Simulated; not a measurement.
# Magnetic state of Fe3S4 (Smythite) from several starts

Does Fe3S4 (Smythite) prefer parallel or opposed moments?

Main program and level: unnamed code; LDA with U = 4.5 eV on Fe d; plane-wave spin-polarised DFT, collinear, default PAW files, self-consistent single point.

### 1. Set-up

It takes space group R-3m (No. 166, trigonal). Conventional cell: a = 3.470 Å, b = 3.470 Å, c = 34.500 Å, α = 90.00°, β = 90.00°, γ = 120.00°. Fe has 6 S at 2.43 Å nearest. Fe has 6 S at 2.42 to 2.50 Å nearest. Nearest to S lie 3 Fe at 2.42 Å. Nearest to S lie 6 Fe at 2.43 to 2.50 Å. Farther neighbours and most contacts between anions are not listed.

### 2. Start 1: ferro +++

The first start has every moment pointing the same way.

Input file input.yaml:

```yaml
crystal:
  lattice:
    - [1.735, 1.001702717, 11.5]
    - [-1.735, 1.001702717, 11.5]
    - [0.0, -2.0034054341, 11.5]
  atoms:
    - { symbol: Fe, position: [0.5, 0.5, 0.5], spin: 4.0 }
    - { symbol: Fe, position: [0.4171, 0.4171, 0.4171], spin: 4.0 }
    - { symbol: Fe, position: [0.5829, 0.5829, 0.5829], spin: 4.0 }
    - { symbol: S, position: [0.2888, 0.2888, 0.2888] }
    - { symbol: S, position: [0.7112, 0.7112, 0.7112] }
    - { symbol: S, position: [0.127, 0.127, 0.127] }
    - { symbol: S, position: [0.873, 0.873, 0.873] }
magnetization:
  spin_polarized: true
kpoints:
  mp_grid: { grid: [10, 10, 10] }
hamiltonian:
  xc: lda
  hubbard:
    sites: [{ species: Fe, l: d, u_eff: 4.5 }]
    projectors: ortho-atomic
scf:
  occupations: { method: fermi_dirac, width: 0.05 }
checkpoint:
  write: ground.run
  compress: false
  write_wavefunctions: false
  write_every: 100000
output:
  write_density: true
  write_potential: true
  elf: true
  volumetric_format: npy
```

Launch:

```
$ dft run input.yaml --threads 4 --pin off --max-ram 8192MiB --backend cpu --events-out ev --progress --plain --runs-dir out
```

Then come: start 2: ferri +−−; run 3 (antiferro q=(0,0,1/2) +−+−−+); run 4 (antiferro q=(1/2,1/2,1/2) +−+−+−); the states side by side; check by the couplings. Settings of the main run: cutoff 420 eV, 10×10×10 k-mesh, Fermi-Dirac occupations, smearing width 0.05 eV, start orbitals atoms, PAW set soft 2.

In doubt: couplings from runs with rigid moments are approximate, which bears on exchange couplings and what follows from them.

What does the calculation give for the largest site moment in that state and net moment a cell in that state?

The site moments add up to -5.04 μB, near the cell's -5.71 μB; the rest lies between the atoms. Symmetry leaves 4 kinds of site among the 7 atoms, and equivalent atoms carry values of equal size. Of the runs that finished, the ferrimagnetic state from the start «ferri +−−» lies lowest, with moments up to 3.64 μB, 27 meV a magnetic atom below the next, an antiferromagnetic state.

| Property | Result |
| --- | --- |
| lowest state found | ferrimagnetic (started as ferri +−−) |
| largest site moment in that state | 3.64 μB |
| net moment a cell in that state | -5.71 μB |
| next state | antiferromagnetic, 26.7 meV a magnetic atom higher |

A coupling run on the lowest state with moments reads a negative rotation (-425 meV a cell at q = (0.00, 0.33, -0.33) of its cell, a point of a coarse mesh), so another order, collinear or not, may lie lower; for orders in the ranking the self-consistent energies outweigh this reading. The couplings rank the orders otherwise than the self-consistent runs; why was not tested. Not in the ranking, since the run did not finish: «ferro +++».

Wall times in the study that this comes from, which may hold more runs than are used here (LDA+U, spin-polarised, Fe3S4, cutoff 420 eV), all on 4 threads of Arm Neoverse V1, shared host:

| run | atoms | k-mesh | wall time |
| --- | --- | --- | --- |
| SCF (stopped at its time limit) | 7 | 10×10×10 | 11 min |
| SCF | 7 | 10×10×10 | 97 s |
| SCF | 14 | 10×10×5 | 3.7 min |
| SCF | 14 | 5×10×10 | 40 s |
| SCF, exchange couplings and bands, from a saved state | 7 | 10×10×10 | 8 min |

Each time is that of one step. Some steps read the files of earlier runs, which need not all be listed here.

[Logs and program files are shortened in this print: banners, set-up blocks, solver, clock and traceback lines can be left out without a mark of their own.]

[Logs are printed without paths, hosts, clocks, repeated set-up lines and the standing remarks that a program may print on its own settings, such as how far it seeks lower states.]

[Hosts, paths, dates, database ids (printed as entryN), source tags and the programs' standing remarks are cut or masked in the printed files.]

[Where a cell is said to come from a database of computed structures, the database is the Materials Project.]
